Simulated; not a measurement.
# Angle-resolved view of bilayer PbSnS2, part 2 of 3

How far below the vacuum do the levels of bilayer PbSnS2 lie, and where along the normal do they sit? Spin–orbit coupling is left out of the bands unless a step names it.

DFT, LDA, plane-wave PAW, default files, scalar-relativistic.

So far, gap on the k-mesh (eV): step 2 (the crystal that the slab is cut from) 0.787.

## 3. Relaxation

System of this step: SnPbS2. The cell holds 8 atoms: 2 Sn, 4 S and 2 Pb. Cell: a = 4.100 Å, b = 4.425 Å, c = 23.840 Å, α = 90.0°, β = 90.0°, γ = 90.0°. It derives from SnPbS2. How the cell was made: sheets cut from a layered crystal; 2 sheets. Regions: L1, 2 atoms (1 S and 1 Sn); L2, 2 atoms (1 Pb and 1 S); L3, 2 atoms (1 S and 1 Sn); rest, 2 atoms (1 S and 1 Pb). Vacuum lies along c.

The cut or typed positions aren't at rest, and spectra shift with geometry, so the relaxation comes first. A dipole correction cancels the field between unlike faces. A dispersion term is on, which sets the spacing of the sheets. Its parameters are those fitted for PBE, a rough choice beside LDA, which binds strongly by itself.

Input file input.yaml:

```yaml
crystal:
  lattice:
    - [4.099936, 0.0, 0.0]
    - [0.0, 4.425351, 0.0]
    - [0.0, 0.0, 23.8400817494]
  atoms:
    - { symbol: Sn, position: [0.5, 0.37014, 0.685403763] }
    - { symbol: S, position: [0.0, 0.758012, 0.67679879] }
    - { symbol: S, position: [0.5, 0.286335, 0.57796505] }
    - { symbol: Pb, position: [0.0, 0.860059, 0.560017857] }
    - { symbol: Sn, position: [0.5, 0.62986, 0.439982143] }
    - { symbol: S, position: [0.0, 0.241988, 0.43137717] }
    - { symbol: S, position: [0.5, 0.713665, 0.332543429] }
    - { symbol: Pb, position: [0.0, 0.139941, 0.314596237] }
kpoints:
  mp_grid: { grid: [6, 6, 1] }
scf:
  occupations: { method: fermi_dirac, width: 0.02 }
  n_extra_bands: 8
hamiltonian:
  xc: lda
  pseudopotentials: { kind: paw }
  dispersion: d3bj
output:
  forces: true
  write_potential: true
  volumetric_format: []
efield:
  axis: 3
  dipole_correction: true
relax:
  f_tol: 0.03
  max_steps: 45
```

Run with:

```console
$ dft run input.yaml --threads 4 --pin off --max-ram 8192MiB --backend cpu --events-out ev --progress --plain --runs-dir out
```

Numbers of over 12 decimals in the logs are rounded to 6 here.

The program printed:

```text
Warning: the engine holds no damping parameters fitted to this dispersion correction and functional, so the run takes those fitted to pbe (hamiltonian.dispersion, under Limitations)
[...]
Crystal: 8 atoms, lattice volume = 432.546 Å³
Basis set: ecut = 420 eV, 8441 PW (Γ)
Bands: 48, of which v1, the nominal top of the filled ones, is band 40 counted from 1 (39 counted from 0)
Symmetry: 2 space group operations
[...]
k-points: 16 of 36 (time reversal used)
[...]
SCF iter   1: F=—  HF=-38447.148191 eV  |F-HF|=—  |Δ(HF+E_count)|=         —  Δρ=4.77e-3  dr2=2.38e-1  ethr=1.77e-3  p=-0.140 e·Å  D=-5.87e-2 V/Å  ΔV_dip=1.40 eV  dr2_dipole=3.24e-2  V_vac-E_F(+/−)=4.76/3.36 eV  ⟨swp⟩=7.5  Hψ=3386  notcnv=0  defer=1
efield: sawtooth ramp at fractional position 0.9500 (placed from the atoms, in the widest stretch of the axis that holds none; the zero of the levels goes with the place), width 0.1000; the density the first Hamiltonian is built on has a dipole p = -0.140 e·Å; the dipole correction subtracts the counter field D = -5.87e-2 V/Å, which shifts the + side's vacuum level by +1.40 eV against the − side's; the planar-averaged density in the ramp window peaks in size at 2.0e-5 e/Å³
[...]
SCF iter   2: F=—  HF=-38447.116314 eV  |F-HF|=—  |Δ(HF+E_count)|=   3.19e-2  Δρ=2.98e-3  dr2=3.39e-1  ethr=2.97e-4  p=-0.238 e·Å  D=-9.98e-2 V/Å  ΔV_dip=2.38 eV  dr2_dipole=2.00e-1  V_vac-E_F(+/−)=5.32/2.94 eV  ⟨swp⟩=3.2  Hψ=1235  notcnv=0  defer=40
[...]
SCF iter   7: F=-38447.086887 eV  HF=-38447.086891 eV  |F-HF|=3.88e-6  |Δ(HF+E_count)|=   5.58e-6  Δρ=2.71e-5  dr2=8.18e-6  ethr=2.81e-8  p=-0.197 e·Å  D=-8.23e-2 V/Å  ΔV_dip=1.96 eV  dr2_dipole=6.90e-7  V_vac-E_F(+/−)=4.96/3.00 eV  ⟨swp⟩=11.1  Hψ=6979  notcnv=0
SCF 1 converged in 7 iterations: F = -38447.086887 eV  dr2 = 8.18e-6
[...]
relax step   1: F+E_penalty+E_count = -38447.08688716 eV  Δ(F+E_penalty+E_count) = +0.000e0 eV  max|allowed force component| = 1.045e0 eV/Å  Δτ_max = 0.0000 Å  (7 SCF iters, dr2 threshold 2.25e-5 eV, accepted)
[...]
iter 1 solved again at ethr=5.43e-4 eV; its pass at ethr=3.10e-3 eV (dr2=4.34e-1 eV) is discarded
SCF iter   1: F=—  HF=-38447.376867 eV  |F-HF|=—  |Δ(HF+E_count)|=         —  Δρ=3.77e-3  dr2=4.34e-1  ethr=5.43e-4  p=-0.197 e·Å  D=-8.23e-2 V/Å  ΔV_dip=1.96 eV  dr2_dipole=3.00e-1  V_vac-E_F(+/−)=5.00/3.04 eV  ⟨swp⟩=1.2  Hψ=3158  notcnv=0  defer=19
efield: sawtooth ramp at fractional position 0.9500 (handed on by an earlier solve), width 0.1000; the density the first Hamiltonian is built on has a dipole p = -0.197 e·Å; the dipole correction subtracts the counter field D = -8.23e-2 V/Å, which shifts the + side's vacuum level by +1.96 eV against the − side's; the planar-averaged density in the ramp window peaks in size at 1.3e-6 e/Å³
[...]
SCF iter   2: F=—  HF=-38447.454758 eV  |F-HF|=—  |Δ(HF+E_count)|=   7.79e-2  Δρ=4.48e-3  dr2=9.62e-1  ethr=5.42e-4  p=0.093 e·Å  D=3.87e-2 V/Å  ΔV_dip=-0.92 eV  dr2_dipole=6.83e-1  V_vac-E_F(+/−)=3.62/4.54 eV  ⟨swp⟩=4.4  Hψ=2137  notcnv=0  defer=46
[...]
SCF iter   7: F=-38447.297570 eV  HF=-38447.297575 eV  |F-HF|=4.54e-6  |Δ(HF+E_count)|=   3.30e-5  Δρ=3.86e-5  dr2=9.91e-6  ethr=8.53e-8  p=-0.076 e·Å  D=-3.18e-2 V/Å  ΔV_dip=0.76 eV  dr2_dipole=8.60e-7  V_vac-E_F(+/−)=4.55/3.79 eV  ⟨swp⟩=11.7  Hψ=7217  notcnv=0
SCF 2 converged in 7 iterations: F = -38447.297570 eV  dr2 = 9.91e-6
relax step   2: F+E_penalty+E_count = -38447.29757004 eV  Δ(F+E_penalty+E_count) = -2.107e-1 eV  max|allowed force component| = 4.488e-1 eV/Å  Δτ_max = 0.1946 Å  (7 SCF iters, dr2 threshold 6.83e-5 eV, accepted)
[...]
SCF iter   7: F=-38447.435884 eV  HF=-38447.435884 eV  |F-HF|=4.65e-7  |Δ(HF+E_count)|=   7.25e-6  Δρ=3.08e-5  dr2=3.97e-6  ethr=1.57e-8  p=-0.105 e·Å  D=-4.38e-2 V/Å  ΔV_dip=1.04 eV  dr2_dipole=1.57e-8  V_vac-E_F(+/−)=4.66/3.62 eV  ⟨swp⟩=12.3  Hψ=7765  notcnv=0
SCF 3 converged in 7 iterations: F = -38447.435884 eV  dr2 = 3.97e-6
relax step   3: F+E_penalty+E_count = -38447.43588443 eV  Δ(F+E_penalty+E_count) = -1.383e-1 eV  max|allowed force component| = 1.333e-1 eV/Å  Δτ_max = 0.1946 Å  (7 SCF iters, dr2 threshold 1.26e-5 eV, accepted)
[...]
relax step   4: F+E_penalty+E_count = -38447.43055854 eV  Δ(F+E_penalty+E_count) = +5.326e-3 eV  max|allowed force component| = 2.440e-1 eV/Å  Δτ_max = 0.1398 Å  (8 SCF iters, dr2 threshold 1.57e-6 eV, rejected (line search))
[...]
relax step   5: F+E_penalty+E_count = -38447.45042003 eV  Δ(F+E_penalty+E_count) = -1.454e-2 eV  max|allowed force component| = 7.857e-2 eV/Å  Δτ_max = 0.0678 Å  (9 SCF iters, accepted)
[...]
relax step   6: F+E_penalty+E_count = -38447.45108095 eV  Δ(F+E_penalty+E_count) = -6.609e-4 eV  max|allowed force component| = 3.915e-2 eV/Å  Δτ_max = 0.0126 Å  (7 SCF iters, accepted)
SCF iter   1: F=—  HF=-38447.451381 eV  |F-HF|=—  |Δ(HF+E_count)|=         —  Δρ=1.39e-4  dr2=1.60e-4  ethr=1.52e-6  p=-0.096 e·Å  D=-4.02e-2 V/Å  ΔV_dip=0.96 eV  dr2_dipole=2.91e-5  V_vac-E_F(+/−)=4.65/3.69 eV  ⟨swp⟩=3.2  Hψ=2010  notcnv=0  defer=41
[...]
SCF iter   6: F=-38447.451380 eV  HF=-38447.451380 eV  |F-HF|=3.93e-8  |Δ(HF+E_count)|=   1.17e-7  Δρ=2.58e-6  dr2=5.39e-8  ethr=1.25e-10  p=-0.097 e·Å  D=-4.07e-2 V/Å  ΔV_dip=0.97 eV  dr2_dipole=5.32e-9  V_vac-E_F(+/−)=4.66/3.69 eV  ⟨swp⟩=9.6  Hψ=6086  notcnv=0
SCF 7 converged in 6 iterations: F = -38447.451380 eV  dr2 = 5.39e-8
relax step   7: F+E_penalty+E_count = -38447.45137977 eV  Δ(F+E_penalty+E_count) = -2.988e-4 eV  max|allowed force component| = 5.462e-3 eV/Å  Δτ_max = 0.0075 Å  (6 SCF iters, accepted)
NSCF: frozen V_eff on 16 k-points
the band table was solved once a step of the walk had ended and its energy, with any forces and stress, was formed, with the checks that follow a solve (4188 applications of the Hamiltonian). They found nothing against the state; the energy, forces and stress were not computed again (output.eigenvalues in the input reference)
WARN: The output density's exchange-correlation potential varies sharply where the density is thin. Do not read a vacuum level from v_tot or v_xc, or from such a field of the output density. On a cell that repeats whose density bears no net charge and no dipole along the vacuum's axis use v_es (v_loc + v_h of the components); under efield.dipole_correction with no amplitude use v_es + v_field, which holds any externa [...]
SCF converged after 6 iterations
Free energy (F): -38447.451380 eV
[...]
Internal energy: -38447.451380 eV  (E = F + TS)
E sigma→0 (E₀):  -38447.451380 eV
Fermi energy:    1.635439 eV
Dipole field:    D = -0.040731 V/Å  (p = -0.097363 e·Å, saw-weighted, corrected)
Work function:   Φ+ = 4.6566 eV   Φ− = 3.6856 eV
Levels:          The Fermi level and band energies are counted from a zero that moves with the ramp; work functions are not
[...]
--- Forces (eV/Å), atoms counted from 1 ---
  atom   1  Sn    -0.00000000     0.00286074    -0.00264589
  atom   2  S      0.00000000     0.00116392     0.00056229
  atom   3  S      0.00000000    -0.00133136     0.00373541
  atom   4  Pb    -0.00000000    -0.00386398    -0.00070929
  atom   5  Sn     0.00000000    -0.00165711     0.00540202
  atom   6  S     -0.00000000     0.00442001    -0.00088643
  atom   7  S     -0.00000000     0.00390236    -0.00321353
  atom   8  Pb     0.00000000    -0.00545737    -0.00198422
  max |Σ_I F_I| component: 2.60e-4 eV/Å
--- Band table (eV; the first three rows and the last of 16) ---
  k-point 0: bands = [... 36 lower, -0.4898, -0.4680, 0.3757, 0.6163, 2.7063, 3.6751, 4.1453, 4.2763, ... 4 higher]
  k-point 1: bands = [... 36 lower, -0.4366, -0.1115, 0.3331, 0.5994, 2.8115, 3.4156, 3.9562, 4.1142, ... 4 higher]
  k-point 2: bands = [... 36 lower, -0.2060, 0.1451, 0.5705, 0.9556, 2.4674, 2.9383, 3.3394, 3.3710, ... 4 higher]
  k-point 15: bands = [... 36 lower, -0.8305, -0.6377, -0.1531, 0.0444, 4.1547, 4.3904, 4.4883, 4.5192, ... 4 higher]
--- Relaxed structure (7 steps of the walk, 6 accepted, 0 SCFs on fresh bases) ---
  F+E_penalty+E_count = -38447.45137977 eV   max|allowed force component| = 5.462e-3 eV/Å
  atoms:
    - { symbol: Sn, position: [0.5, 0.372552, 0.671539] }
    - { symbol: S, position: [3.053691119140997e-19, 0.760560, 0.663708] }
    - { symbol: S, position: [0.5, 0.282015, 0.564938] }
    - { symbol: Pb, position: [6.346338676298891e-19, 0.865355, 0.553772] }
    - { symbol: Sn, position: [0.5, 0.621137, 0.450076] }
    - { symbol: S, position: [1.7437633751910032e-19, 0.243443, 0.440079] }
    - { symbol: S, position: [0.5, 0.718079, 0.342917] }
    - { symbol: Pb, position: [-3.6952463317378526e-19, 0.136857, 0.331654] }
```

Elapsed: 49 s, on 4 threads of Arm Neoverse V2, shared host; peak memory 0.83 GiB.

The steps of the relaxation:

| step | energy less that of the first step (eV) | largest force component (eV/Å) |
| --- | --- | --- |
| 1 | 0.0000 | 1.0451 |
| 2 | -0.2107 | 0.4488 |
| 3 | -0.3490 | 0.1333 |
| 4 | -0.3437 | 0.2440 |
| 5 | -0.3635 | 0.0786 |
| 6 | -0.3642 | 0.0391 |
| 7 | -0.3645 | 0.0055 |

Relaxation step 4 was tried and not accepted.

Forces are held to the 2 operations that the run works with; a distortion that breaks them can't arise in this run.

The atoms that moved most (Å):

| atom | dx | dy | dz | length |
| --- | --- | --- | --- | --- |
| Pb8 | 0.000 | -0.014 | 0.407 | 0.407 |
| Sn1 | 0.000 | 0.011 | -0.331 | 0.331 |
| S2 | 0.000 | 0.011 | -0.312 | 0.312 |
| S3 | 0.000 | -0.019 | -0.311 | 0.311 |
| S7 | 0.000 | 0.020 | 0.247 | 0.248 |
| Sn5 | 0.000 | -0.039 | 0.241 | 0.244 |
| S6 | 0.000 | 0.006 | 0.207 | 0.208 |
| Pb4 | 0.000 | 0.023 | -0.149 | 0.151 |

This step gave:

```
free energy                                                         : -38447.4514 eV
Fermi energy                                                        : 1.635 eV
symmetry operations                                                 : 2
gap on the k-mesh                                                   : 1.136 eV
ionisation potential, upper face                                    : 5.217 eV
upper vacuum level less the lowest empty level (Kohn–Sham affinity) : 4.081 eV
ionisation potential, lower face                                    : 4.248 eV
```

The relaxation ends 46 meV an atom lower, with a largest force component of 0.0055 eV/Å.

## 4. Layer-resolved bands, DOS and potential

The main run: bands along the zone's path, each state's share in the top and middle regions, the DOS and the planar potential.

Input file input.yaml:

```yaml
crystal:
  lattice:
    - [4.099936, 0.0, 0.0]
    - [0.0, 4.425351, 0.0]
    - [0.0, 0.0, 23.8400817494]
  atoms:
    - { symbol: Sn, position: [0.5, 0.3725523948, 0.6715388151] }
    - { symbol: S, position: [0.0, 0.7605602629, 0.6637083567] }
    - { symbol: S, position: [0.5, 0.2820149413, 0.5649382556] }
    - { symbol: Pb, position: [0.0, 0.8653549316, 0.5537720219] }
    - { symbol: Sn, position: [0.5, 0.6211374722, 0.4500761074] }
    - { symbol: S, position: [0.0, 0.2434431464, 0.4400792858] }
    - { symbol: S, position: [0.5, 0.7180794826, 0.3429171891] }
    - { symbol: Pb, position: [0.0, 0.1368573682, 0.3316544075] }
kpoints:
  mp_grid: { grid: [6, 6, 1] }
scf:
  occupations: { method: fermi_dirac, width: 0.02 }
  n_extra_bands: 12
hamiltonian:
  xc: lda
  pseudopotentials: { kind: paw }
output:
  forces: true
  write_potential: true
  volumetric_format: []
  efg: { contact_densities: true }
  dos:
    projected: true
    de: 0.05
    e_range: [-30, 12]
    method: { smearing: { sigma: 0.12, scheme: gaussian } }
  eigenstates:
    kpoints:
      - [0.5, 0.0, 0.0]
      - [0.45833333, 0.0, 0.0]
      - [0.41666667, 0.0, 0.0]
      - [0.375, 0.0, 0.0]
      - [0.33333333, 0.0, 0.0]
      - [0.29166667, 0.0, 0.0]
      # [... 40 more points ...]
      - [0.5, 0.08333333, 0.0]
      - [0.5, 0.04166667, 0.0]
    e_range: [-8.0, 6.0]
    unfold:
      supercell_matrix: [[1, 0, 0], [0, 1, 0], [0, 0, 1]]
      layers:
        axis: 3
        edges: [0.16387, 0.439717, 0.439817, 0.559255, 0.559355, 0.839322]
efield:
  axis: 3
  dipole_correction: true
```

The program printed:

```text
[...]
Crystal: 8 atoms, lattice volume = 432.546 Å³
Basis set: ecut = 420 eV, 8441 PW (Γ)
Bands: 52, of which v1, the nominal top of the filled ones, is band 40 counted from 1 (39 counted from 0)
Symmetry: 2 space group operations
[...]
k-points: 16 of 36 (time reversal used)
[...]
SCF iter   1: F=—  HF=-38445.180687 eV  |F-HF|=—  |Δ(HF+E_count)|=         —  Δρ=4.67e-3  dr2=1.40e-1  ethr=1.77e-3  p=-0.080 e·Å  D=-3.35e-2 V/Å  ΔV_dip=0.80 eV  dr2_dipole=1.75e-3  V_vac-E_F(+/−)=4.60/3.79 eV  ⟨swp⟩=7.8  Hψ=3924  notcnv=0  defer=11
[...]
SCF iter   9: F=-38445.142500 eV  HF=-38445.142500 eV  |F-HF|=1.75e-8  |Δ(HF+E_count)|=   8.33e-8  Δρ=2.61e-6  dr2=4.50e-8  ethr=1.25e-10  p=-0.097 e·Å  D=-4.07e-2 V/Å  ΔV_dip=0.97 eV  dr2_dipole=8.63e-10  V_vac-E_F(+/−)=4.66/3.69 eV  ⟨swp⟩=18.8  Hψ=7616  notcnv=0
SCF 1 converged in 9 iterations: F = -38445.142500 eV  dr2 = 4.50e-8
[...]
efield: sawtooth ramp at fractional position 0.9516 (kept from the solve that this one continues, or follows in the run), width 0.1000; the density the first Hamiltonian is built on has a dipole p = -0.097 e·Å; the dipole correction subtracts the counter field D = -4.07e-2 V/Å, which shifts the + side's vacuum level by +0.97 eV against the − side's; the planar-averaged density in the ramp window peaks in size at 3.0e-7 e/Å³
[...]
SCF converged after 9 iterations
Free energy (F): -38445.142500 eV
[...]
Internal energy: -38445.142500 eV  (E = F + TS)
E sigma→0 (E₀):  -38445.142500 eV
Fermi energy:    1.633868 eV
Dipole field:    D = -0.040643 V/Å  (p = -0.097152 e·Å, saw-weighted, corrected)
Work function:   Φ+ = 4.6558 eV   Φ− = 3.6869 eV
[...]
--- Forces (eV/Å), atoms counted from 1 ---
  atom   1  Sn    -0.00000000    -0.00191555    -0.00916209
  atom   2  S      0.00000000     0.00257585     0.10684425
  atom   3  S      0.00000000     0.00877151     0.05844648
  atom   4  Pb    -0.00000000    -0.00745242     0.08978999
  atom   5  Sn     0.00000000    -0.00671711    -0.04199490
  atom   6  S     -0.00000000     0.00388368    -0.02744734
  atom   7  S     -0.00000000    -0.00689191    -0.10322878
  atom   8  Pb     0.00000000     0.00778696    -0.07304090
  max |Σ_I F_I| component: 2.07e-4 eV/Å
[...]
atom   1  Sn V_zz =   -11.091872   η = 0.1684   by run symmetry: allowed
            electrostatic potential = -8163.775526 V   contact ρ = 1231543.807016 e/Å³
  atom   2  S  V_zz =    -4.691812   η = 0.2706   by run symmetry: allowed
            electrostatic potential = -1628.252799 V   contact ρ = 19607.639764 e/Å³
  atom   3  S  V_zz =    +1.640785   η = 0.8693   by run symmetry: allowed
            electrostatic potential = -1628.106328 V   contact ρ = 19606.853908 e/Å³
  atom   4  Pb V_zz =   -24.449051   η = 0.1018   by run symmetry: allowed
            electrostatic potential = -17469.531671 V   contact ρ = 16469197.543421 e/Å³
  atom   5  Sn V_zz =   -12.881889   η = 0.1400   by run symmetry: allowed
            electrostatic potential = -8163.405946 V   contact ρ = 1231533.728015 e/Å³
  atom   6  S  V_zz =    -4.340096   η = 0.3116   by run symmetry: allowed
            electrostatic potential = -1627.731339 V   contact ρ = 19607.274128 e/Å³
  atom   7  S  V_zz =    -2.950207   η = 0.4745   by run symmetry: allowed
            electrostatic potential = -1627.908310 V   contact ρ = 19606.738758 e/Å³
  atom   8  Pb V_zz =   -22.325540   η = 0.0266   by run symmetry: allowed
            electrostatic potential = -17469.134222 V   contact ρ = 16469211.581894 e/Å³
--- Band table (eV; the first three rows and the last of 16) ---
  k-point 0: bands = [... 36 lower, -0.4913, -0.4695, 0.3741, 0.6148, 2.7047, 3.6736, 4.1437, 4.2747, ... 8 higher]
  k-point 1: bands = [... 36 lower, -0.4382, -0.1131, 0.3316, 0.5978, 2.8099, 3.4140, 3.9546, 4.1126, ... 8 higher]
  k-point 2: bands = [... 36 lower, -0.2076, 0.1435, 0.5689, 0.9541, 2.4658, 2.9367, 3.3378, 3.3695, ... 8 higher]
  k-point 15: bands = [... 36 lower, -0.8320, -0.6393, -0.1546, 0.0429, 4.1531, 4.3888, 4.4867, 4.5177, ... 8 higher]
```

The job ended after 46 s (4 threads; peak memory 1.3 GiB; 3 min of CPU time).

This step gave:

- free energy: -38445.1425 eV
- Fermi energy: 1.634 eV
- share of occupied states in no projected shell: 0.0036 of the occupied states in the window
- ionisation potential, upper face: 5.209 eV
- upper vacuum level less the lowest empty level (Kohn–Sham affinity): 4.115 eV
- ionisation potential, lower face: 4.240 eV
- gap on the path: 1.094 eV

A(k,E), total over k along the path and E. Zero: valence-band maximum.

Ten even steps from '0' (0.09 eV⁻¹) to '9' (5.00 eV⁻¹), each cell a mean:
```
322444555554532246787667778533
125456566335445557766434555731
775688878976666776654687676787
767766545576456555435434435467
676432112236875546531000143445
654342222234457764100000014556
443200000000234420000000000344
000000000000001100000000000000
111100000001233321000000000000
334554444445445554210000012333
664333223455555555554444444566
777777777776788755444444456677
997655555557888975664333446679
677776666777765566545212566776
544566666664223457455666666765
123223343211221124654666566410
000122222222100001366656652000
000001232100000000024555200000
000012333320000000000000000000
000222101233100000000000000000
012220000002343334433222221100
112100111000012221112222221112
```
Columns: k along the path (Å⁻¹) from 0 to 2.95; rows upwards: E (eV) from -7.14 to 4.66.

A(k,E), top over k along the path and E. Zero: valence-band maximum.

Ten even steps from '0' (0.04 eV⁻¹) to '9' (2.07 eV⁻¹), each cell a mean:
```
221332333444542257687546767532
236556433235656666653222555742
886799988976578875644676566688
556643444565443334323212324345
465311001125654445320000122544
742221111122356752000000002357
221100000000122210000000000122
000000000000000000000000000000
111100000001355552000000000011
666665444456434545410000013566
444332222354444334665555555554
887788999876899855345555456667
986433444347898984553223345589
457888777997532266445323555764
321345555421112236534687556533
011111121101111012664444454200
000112222221000000145555421000
000001243100000000012332100000
000014323430000000000000000000
000331000134200000011110000000
134200000002454455555555543211
321000111000012321111101112333
```
Columns: k along the path (Å⁻¹) from 0 to 2.95; rows upwards: E (eV) from -7.14 to 4.66.

A(k,E), middle over k along the path and E. Zero: valence-band maximum.

Ten even steps from '0' (0.02 eV⁻¹) to '9' (1.30 eV⁻¹), each cell a mean:
```
222432222233541145765434578532
125335576322245546655323445731
664565655874333465554697556786
877767644477543454434324423468
566433122346997745531000143334
753342111224468875100000014567
444300000001245530000000000344
001000000000001100000000000000
001100000000122210000000000000
124555554445556764210000012221
874333333566554456654444444788
666677766765676645444555556556
877544444445655665664444444467
777665444566777645544212445687
655666666765324575355555556876
123223454212332236534565567411
000233222332100001565556762000
000001232100000000035676310000
000012455320000000000000000000
000124211342100000000000000000
011330000013333333432111111000
013200111000012221123444421100
```
Columns: k along the path (Å⁻¹) from 0 to 2.95; rows upwards: E (eV) from -7.14 to 4.66.

[end of part 2 of 3]

[Logs are printed without paths, hosts, clocks, repeated set-up lines and the standing remarks that a program may print on its own settings, such as how far it seeks lower states.]

[Hosts, paths, dates, database ids (printed as entryN), source tags and the programs' standing remarks are cut or masked in the printed files.]

[Maps of the electrostatic potential energy from the program leave out the sawtooth potential of an applied field or a dipole correction, so their vacuum need not be flat; work functions include it.]
